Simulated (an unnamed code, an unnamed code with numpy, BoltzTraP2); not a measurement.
# Carriers in CdS (Greenockite), part 2 of 3

Aim: where do the bands of CdS (Greenockite) have their extrema, how heavy are electrons and holes, and what Seebeck coefficient follows?

unnamed code; DFT PBE, scalar-relativistic, plane waves, PAW.

So far, gap on the ground-state mesh (eV): step 2 (a first look on a coarse mesh) 1.20; step 3 (relaxing the atoms, k-mesh 9×9×4, smearing width 0.02 eV) 1.20.

The database entry behind the starting cell differs from later determinations by our own check (about 0.35 % long), so it need not match the best structure at ambient conditions.

## Step 5: Curvature at the band edges

The curvature is taken from levels at small steps around each extremum, in 13 directions and at two step lengths.

input.yaml reads:

```yaml
crystal:
  lattice:
    - [4.1499997542, 0.0, 0.0]
    - [-2.0749998771, 3.5940052129, 0.0]
    - [0.0, 0.0, 6.737]
  atoms:
    - { symbol: Cd, position: [0.3333333333, 0.6666666667, -0.0010301667] }
    - { symbol: Cd, position: [0.6666666667, 0.3333333333, 0.4989698333] }
    - { symbol: S, position: [0.3333333333, 0.6666666667, 0.3760301667] }
    - { symbol: S, position: [0.6666666667, 0.3333333333, 0.8760301667] }
kpoints:
  mp_grid: { grid: [9, 9, 4] }
hamiltonian:
  xc: pbe
scf:
  occupations: { method: gaussian, width: 0.01 }
  n_extra_bands: 10
output:
  eigenvalues: true
  eigenstates:
    kpoints:
      - [0.0, 0.0, 0.0]
      - [0.005283944, -0.002641972, 0.0]
      - [0.0, 0.00457603, 0.0]
      - [0.0, 0.0, 0.008577815]
      - [0.003736312, 0.001367585, 0.0]
      - [0.003736312, -0.005103898, 0.0]
      - [0.003736312, -0.001868156, 0.006065431]
      - [0.003736312, -0.001868156, -0.006065431]
      [... 98 more points cut here ...]
checkpoint:
  read: start.run
  write: ck
  compress: false
  write_wavefunctions: false
  write_every: 100000
```

The run is started by

```console
$ dft run input.yaml --threads 2 --pin off --max-ram 5120MiB --backend cpu --events-out ev --progress --plain --runs-dir out
```

Numbers of over 12 decimals in the logs are rounded to 6 here.

What it wrote:

```text
[...]
Crystal: 4 atoms, lattice volume = 100.483 Å³
Basis set: ecut = 420 eV, 1973 PW (Γ)
Bands: 36, of which v1, the nominal top of the filled ones, is band 26 counted from 1 (25 counted from 0)
Symmetry: 12 space group operations
[...]
k-points: 36 of 324 (time reversal used)
[...]
SCF iter   2: F=-18315.639445 eV  HF=-18315.639445 eV  |F-HF|=5.35e-10  |Δ(HF+E_count)|=   5.30e-8  Δρ=1.18e-6  dr2=5.06e-10  ethr=2.68e-12  ⟨swp⟩=4.7  Hψ=3777  notcnv=0
SCF 1 converged in 2 iterations: F = -18315.639445 eV  dr2 = 5.06e-10
[...]
SCF converged after 2 iterations
Free energy (F): -18315.639445 eV
[...]
Internal energy: -18315.639445 eV  (E = F + TS)
E sigma→0 (E₀):  -18315.639445 eV
Fermi energy:    7.329104 eV
[...]
--- Band table (eV; the first three rows and the last of 36) ---
  k-point 0: bands = [... 22 lower, 5.9852, 6.6920, 6.7289, 6.7289, 7.9292, 9.5010, 13.1894, 13.1894, ... 6 higher]
  k-point 1: bands = [... 22 lower, 6.0881, 6.0881, 6.6134, 6.6134, 8.8104, 9.5770, 13.0252, 13.2574, ... 6 higher]
  k-point 2: bands = [... 22 lower, 6.3444, 6.3444, 6.3444, 6.3444, 9.5640, 9.5640, 12.8910, 12.8910, ... 6 higher]
  k-point 35: bands = [... 22 lower, 4.3443, 4.3443, 5.6403, 5.6403, 11.1229, 11.1229, 12.8436, 12.8436, ... 6 higher]
```

Elapsed: 11 s, on 2 threads of Intel Xeon Platinum 8488C (Sapphire Rapids), shared host; peak memory 0.49 GiB; 22 s of CPU time.

Numbers from this step:

```
gap                             : 1.200 eV
least direct gap at the extrema : 1.200 eV
```

Principal masses from central differences at 0.008 and 0.03 1/Å; none where several bands meet, where no mass tensor could be fitted or where the gap at the point is too small for a parabola. Band extrema:

```
      band  point  k1  k2  k3  valleys in the zone  degeneracy  E - E_VBM (eV)  direct gap there (eV)  m1 (m_e)  m2 (m_e)  m3 (m_e)  DOS mass of one valley (m_e)  conductivity mass (m_e)  non-parabolicity (1/eV)
conduction      Γ   0   0   0                    1           1             1.2                    1.2     0.124     0.132     0.132                         0.129                    0.129                        -
   valence      Γ   0   0   0                    1           2               0                    1.2         -         -         -                             -                        -                        -
```

Cartesian directions of the cell. Directional masses, by row:

```
      band  point  branch from the edge  offset from the edge (eV)  m along 100 (m_e)  m along 010 (m_e)  m along 001 (m_e)  m along 110 (m_e)  m along 101 (m_e)  m along 011 (m_e)  m along 111 (m_e)
conduction      Γ                     1                          0              0.132              0.132              0.124              0.132              0.128              0.128              0.129
   valence      Γ                     1                          0               1.61               1.62               1.69               1.62               1.65               1.65               1.64
   valence      Γ                     2                          0              0.133              0.133               1.69              0.133               0.25               0.25              0.194
   valence      Γ                     3                     0.0369              0.997              0.996              0.119              0.996              0.214              0.214              0.295
```

Band alignment, in eV, zero at the valence-band maximum:

```
              energy (eV)
conduction Γ         1.20
   valence Γ         0.00
   valence Γ         0.00
   valence Γ        -0.04
```

The refined gap is 1.200 eV, within a few meV of the value on the ground-state mesh.

## Step 6: Boltzmann transport at constant relaxation time

The bands are interpolated by star functions and summed on a fine mesh. With rigid bands and one relaxation time τ, the Seebeck coefficient is free of τ and the conductivities scale with it.

This step: DFT PBE, scalar-relativistic, plane waves, PAW (unnamed code with numpy post-processing).

Numbers from this step:

```yaml
hole_density_of_states_mass_at_300_k: 2.01 m_e, all valleys
electron_density_of_states_mass_at_300_k: 0.135 m_e, all valleys; rough where light
gap_used: 1.200 eV
```

Rigid bands, constant relaxation time; rows that the mesh does not resolve are left out; y agrees with x. Transport, by row, the first 40 of 45 rows:

```
T (K)  doping (cm^-3, + holes)  mu - E_VBM (eV)  S x (uV/K)  S z (uV/K)  sigma/tau x (1/(Ω m s))  sigma/tau z (1/(Ω m s))  kappa_e/tau x (W/(m K s))  kappa_e/tau z (W/(m K s))  S² sigma/tau x (W/(m K² s))  S² sigma/tau z (W/(m K² s))  R_H, B along z (cm³/C)  Lorenz number (1e-8 V²/K²)  conductivity mass (m_e)  minority/majority carriers  mean S with tau ~ 1/DOS (uV/K)
  300                 -1.00e21            2.465        -8.6        -7.8                  5.75e19                  6.14e19                    4.21e14                    4.50e14                       4.26e9                       3.70e9                -0.00625                        2.44                    0.479                    2.80e-43                             2.9
  300                 -3.00e20            1.951       -14.7       -14.9                  2.63e19                  2.88e19                    1.92e14                    2.10e14                       5.67e9                       6.37e9                 -0.0208                        2.43                    0.312                    4.10e-34                            -0.9
  300                 -1.00e20            1.636       -24.4       -24.7                  1.18e19                  1.28e19                    8.56e13                    9.27e13                       7.02e9                       7.80e9                 -0.0627                        2.42                    0.232                    2.30e-28                            -4.9
  300                 -3.00e19            1.424       -47.2       -47.8                  4.49e18                  4.84e18                    3.15e13                    3.40e13                      1.00e10                      1.11e10                  -0.208                        2.34                    0.183                    2.80e-24                           -19.2
  300                 -1.00e19            1.313       -86.4       -86.3                  1.71e18                  1.85e18                    1.12e13                    1.21e13                      1.28e10                      1.38e10                  -0.627                        2.19                     0.16                    6.30e-22                           -58.7
  300                 -1.00e18            1.202        -240      -239.2                  1.89e17                  2.06e17                    1.08e12                    1.17e12                      1.09e10                      1.18e10                   -6.28                         1.9                    0.145                    4.60e-19                          -195.8
  300                 -1.00e17            1.136      -432.2      -431.3                  1.91e16                  2.08e16                    1.06e11                    1.15e11                       3.57e9                       3.88e9                     -63                        1.85                    0.143                    5.90e-17                          -384.3
  300                  1.00e17           0.1698       781.7       803.9                  2.38e15                  1.81e15                    1.39e10                    1.17e10                       1.45e9                       1.17e9                    86.5                           2                     1.29                    6.10e-17                           728.6
  300                  1.00e18           0.1102       583.4       605.6                  2.38e16                  1.81e16                    1.39e11                    1.17e11                       8.10e9                       6.64e9                    8.65                           2                     1.29                    6.00e-19                           530.4
  300                  3.00e18           0.0815       489.1       511.3                  7.13e16                  5.44e16                    4.18e11                    3.50e11                      1.71e10                      1.42e10                    2.88                        2.01                     1.29                    6.70e-20                           436.2
  300                  1.00e19           0.0496       386.4       408.5                  2.37e17                  1.82e17                    1.40e12                    1.17e12                      3.54e10                      3.03e10                   0.866                        2.01                     1.29                    5.80e-21                           333.9
  300                  3.00e19           0.0188       294.7       316.6                  7.07e17                  5.49e17                    4.21e12                    3.53e12                      6.14e10                      5.50e10                   0.289                        2.03                     1.29                    5.90e-22                           243.6
  300                  1.00e20          -0.0204       200.8       221.1                  2.31e18                  1.88e18                    1.42e13                    1.20e13                      9.30e10                      9.18e10                  0.0876                        2.08                      1.3                    3.90e-23                             154
  300                  3.00e20          -0.0693       128.9       142.4                  6.68e18                  5.98e18                    4.34e13                    3.81e13                      1.11e11                      1.21e11                  0.0304                        2.15                     1.31                    1.90e-24                            92.1
  300                  1.00e21          -0.1604        69.2          72                  2.18e19                  2.14e19                    1.48e14                    1.45e14                      1.04e11                      1.11e11                 0.00957                        2.27                      1.3                    1.70e-26                            45.6
  600                 -3.00e20            1.944         -29       -29.5                  2.61e19                  2.86e19                    3.76e14                    4.12e14                      2.19e10                      2.48e10                  -0.021                         2.4                    0.314                    3.40e-17                            -2.4
  600                 -1.00e20            1.628       -49.2       -49.6                  1.16e19                  1.26e19                    1.63e14                    1.77e14                      2.81e10                      3.10e10                 -0.0631                        2.34                    0.236                    4.70e-14                           -13.3
  600                 -3.00e19            1.411       -91.3       -91.6                  4.34e18                  4.68e18                    5.65e13                    6.11e13                      3.62e10                      3.92e10                   -0.21                        2.17                     0.19                    1.00e-11                           -47.8
  600                 -1.00e19             1.29      -153.6      -153.4                  1.61e18                  1.74e18                    1.94e13                    2.10e13                      3.80e10                      4.10e10                  -0.632                        2.01                     0.17                    3.20e-10                          -108.4
  600                 -3.00e18              1.2        -242      -241.7                  5.09e17                  5.50e17                    5.78e12                    6.26e12                      2.98e10                      3.21e10                   -2.11                        1.89                    0.162                     6.10e-9                          -193.9
  600                 -1.00e18            1.135      -331.7      -331.3                  1.72e17                  1.87e17                    1.92e12                    2.08e12                      1.90e10                      2.05e10                   -6.33                        1.85                    0.159                     6.40e-8                          -281.9
  600                 -1.00e17            1.012      -527.8      -527.3                  1.74e16                  1.88e16                    1.91e11                    2.07e11                       4.84e9                       5.23e9                   -63.3                        1.83                    0.158                     6.90e-6                          -477.1
  600                  1.00e17           0.3979       884.1       899.8                  2.24e15                  2.00e15                    2.63e10                    2.38e10                       1.75e9                       1.62e9                    91.5                        1.97                     1.31                     7.00e-6                           823.7
  600                  1.00e18           0.2788       685.9       701.6                  2.24e16                  2.00e16                    2.59e11                    2.33e11                      1.05e10                       9.83e9                    9.16                        1.93                     1.31                     7.00e-8                           632.6
  600                  3.00e18           0.2219       591.3         607                  6.72e16                  5.99e16                    7.77e11                    7.00e11                      2.35e10                      2.21e10                    3.05                        1.93                     1.31                     7.70e-9                           538.2
  600                  1.00e19           0.1591       487.9       503.4                  2.24e17                  2.00e17                    2.59e12                    2.34e12                      5.32e10                      5.07e10                   0.916                        1.94                     1.31                    6.90e-10                             435
  600                  3.00e19           0.1008       394.2       409.4                  6.70e17                  6.02e17                    7.78e12                    7.03e12                      1.04e11                      1.01e11                   0.306                        1.94                     1.31                    7.40e-11                           341.9
  600                  1.00e20           0.0333       293.7       307.6                  2.22e18                  2.02e18                    2.60e13                    2.37e13                      1.92e11                      1.91e11                  0.0923                        1.95                     1.31                    6.00e-12                           243.4
  600                  3.00e20          -0.0378       207.3       217.9                  6.58e18                  6.19e18                    7.85e13                    7.32e13                      2.83e11                      2.94e11                  0.0312                        1.98                     1.31                    5.10e-13                           161.7
  600                  1.00e21          -0.1458       124.2       129.5                  2.15e19                  2.13e19                    2.69e14                    2.63e14                      3.32e11                      3.57e11                 0.00961                        2.08                     1.31                    1.90e-14                            87.8
  900                 -3.00e20            1.934       -43.5       -43.9                  2.57e19                  2.82e19                    5.47e14                    5.96e14                      4.87e10                      5.45e10                 -0.0211                        2.35                    0.318                    2.10e-11                            -4.5
  900                 -1.00e20            1.613       -73.2       -73.9                  1.14e19                  1.23e19                    2.29e14                    2.50e14                      6.09e10                      6.72e10                 -0.0637                        2.25                    0.241                     4.00e-9                           -24.3
  900                 -3.00e19            1.387      -129.9      -130.2                  4.13e18                  4.46e18                    7.65e13                    8.30e13                      6.97e10                      7.57e10                  -0.213                        2.06                    0.199                     2.40e-7                           -75.8
  900                 -1.00e19            1.251      -203.2      -203.3                  1.50e18                  1.62e18                    2.61e13                    2.83e13                      6.21e10                      6.71e10                  -0.639                        1.93                    0.183                     4.20e-6                          -148.2
  900                 -3.00e18            1.137      -297.8      -297.7                  4.68e17                  5.06e17                    7.87e12                    8.54e12                      4.15e10                      4.49e10                   -2.13                        1.87                    0.176                     6.10e-5                          -241.9
  900                 -1.00e18            1.046      -389.5      -389.4                  1.58e17                  1.71e17                    2.66e12                    2.88e12                      2.40e10                      2.59e10                   -6.39                        1.87                    0.174                     6.00e-4                          -333.3
  900                 -1.00e17           0.8689      -568.6      -570.1                  1.69e16                  1.83e16                    6.33e11                    6.43e11                       5.47e9                       5.94e9                   -59.4                        4.07                        -                       0.055                          -525.1
  900                  1.00e17           0.6442         427       385.3                  3.23e15                  3.18e15                    1.92e12                    2.01e12                       5.89e8                       4.73e8                   -45.8                        67.4                        -                       0.055                          -706.5
  900                  1.00e18           0.4699       735.3       744.4                  2.18e16                  2.07e16                    6.47e11                    6.50e11                      1.18e10                      1.15e10                    9.09                        3.36                     1.31                     6.20e-4                           345.6
  900                  3.00e18           0.3846       647.8         658                  6.51e16                  6.18e16                    1.20e12                    1.14e12                      2.73e10                      2.68e10                    3.12                        2.05                     1.32                     6.90e-5                           548.3
```

Mean of the diagonal. Seebeck coefficient against p-type doping:

```
p-type doping (cm^-3)  300 K (μV/K)  600 K (μV/K)  900 K (μV/K)
               1.0e17           789           889           413
               1.0e18           591           691           738
               3.0e18           496           596           651
               1.0e19           394           493           548
               3.0e19           302           399           454
               1.0e20           208           298           352
               3.0e20           133           211           261
               1.0e21          70.1           126           168
```

(Part 2 of 3 ends here.)

[Launcher and loader lines and one remark on files are left out of these logs.]

[Logs are printed without paths, hosts, clocks, repeated set-up lines and the standing remarks that a program may print on its own settings, such as how far it seeks lower states.]

[Hosts, paths, dates, database ids (printed as entryN), source tags and the programs' standing remarks are cut or masked in the printed files.]
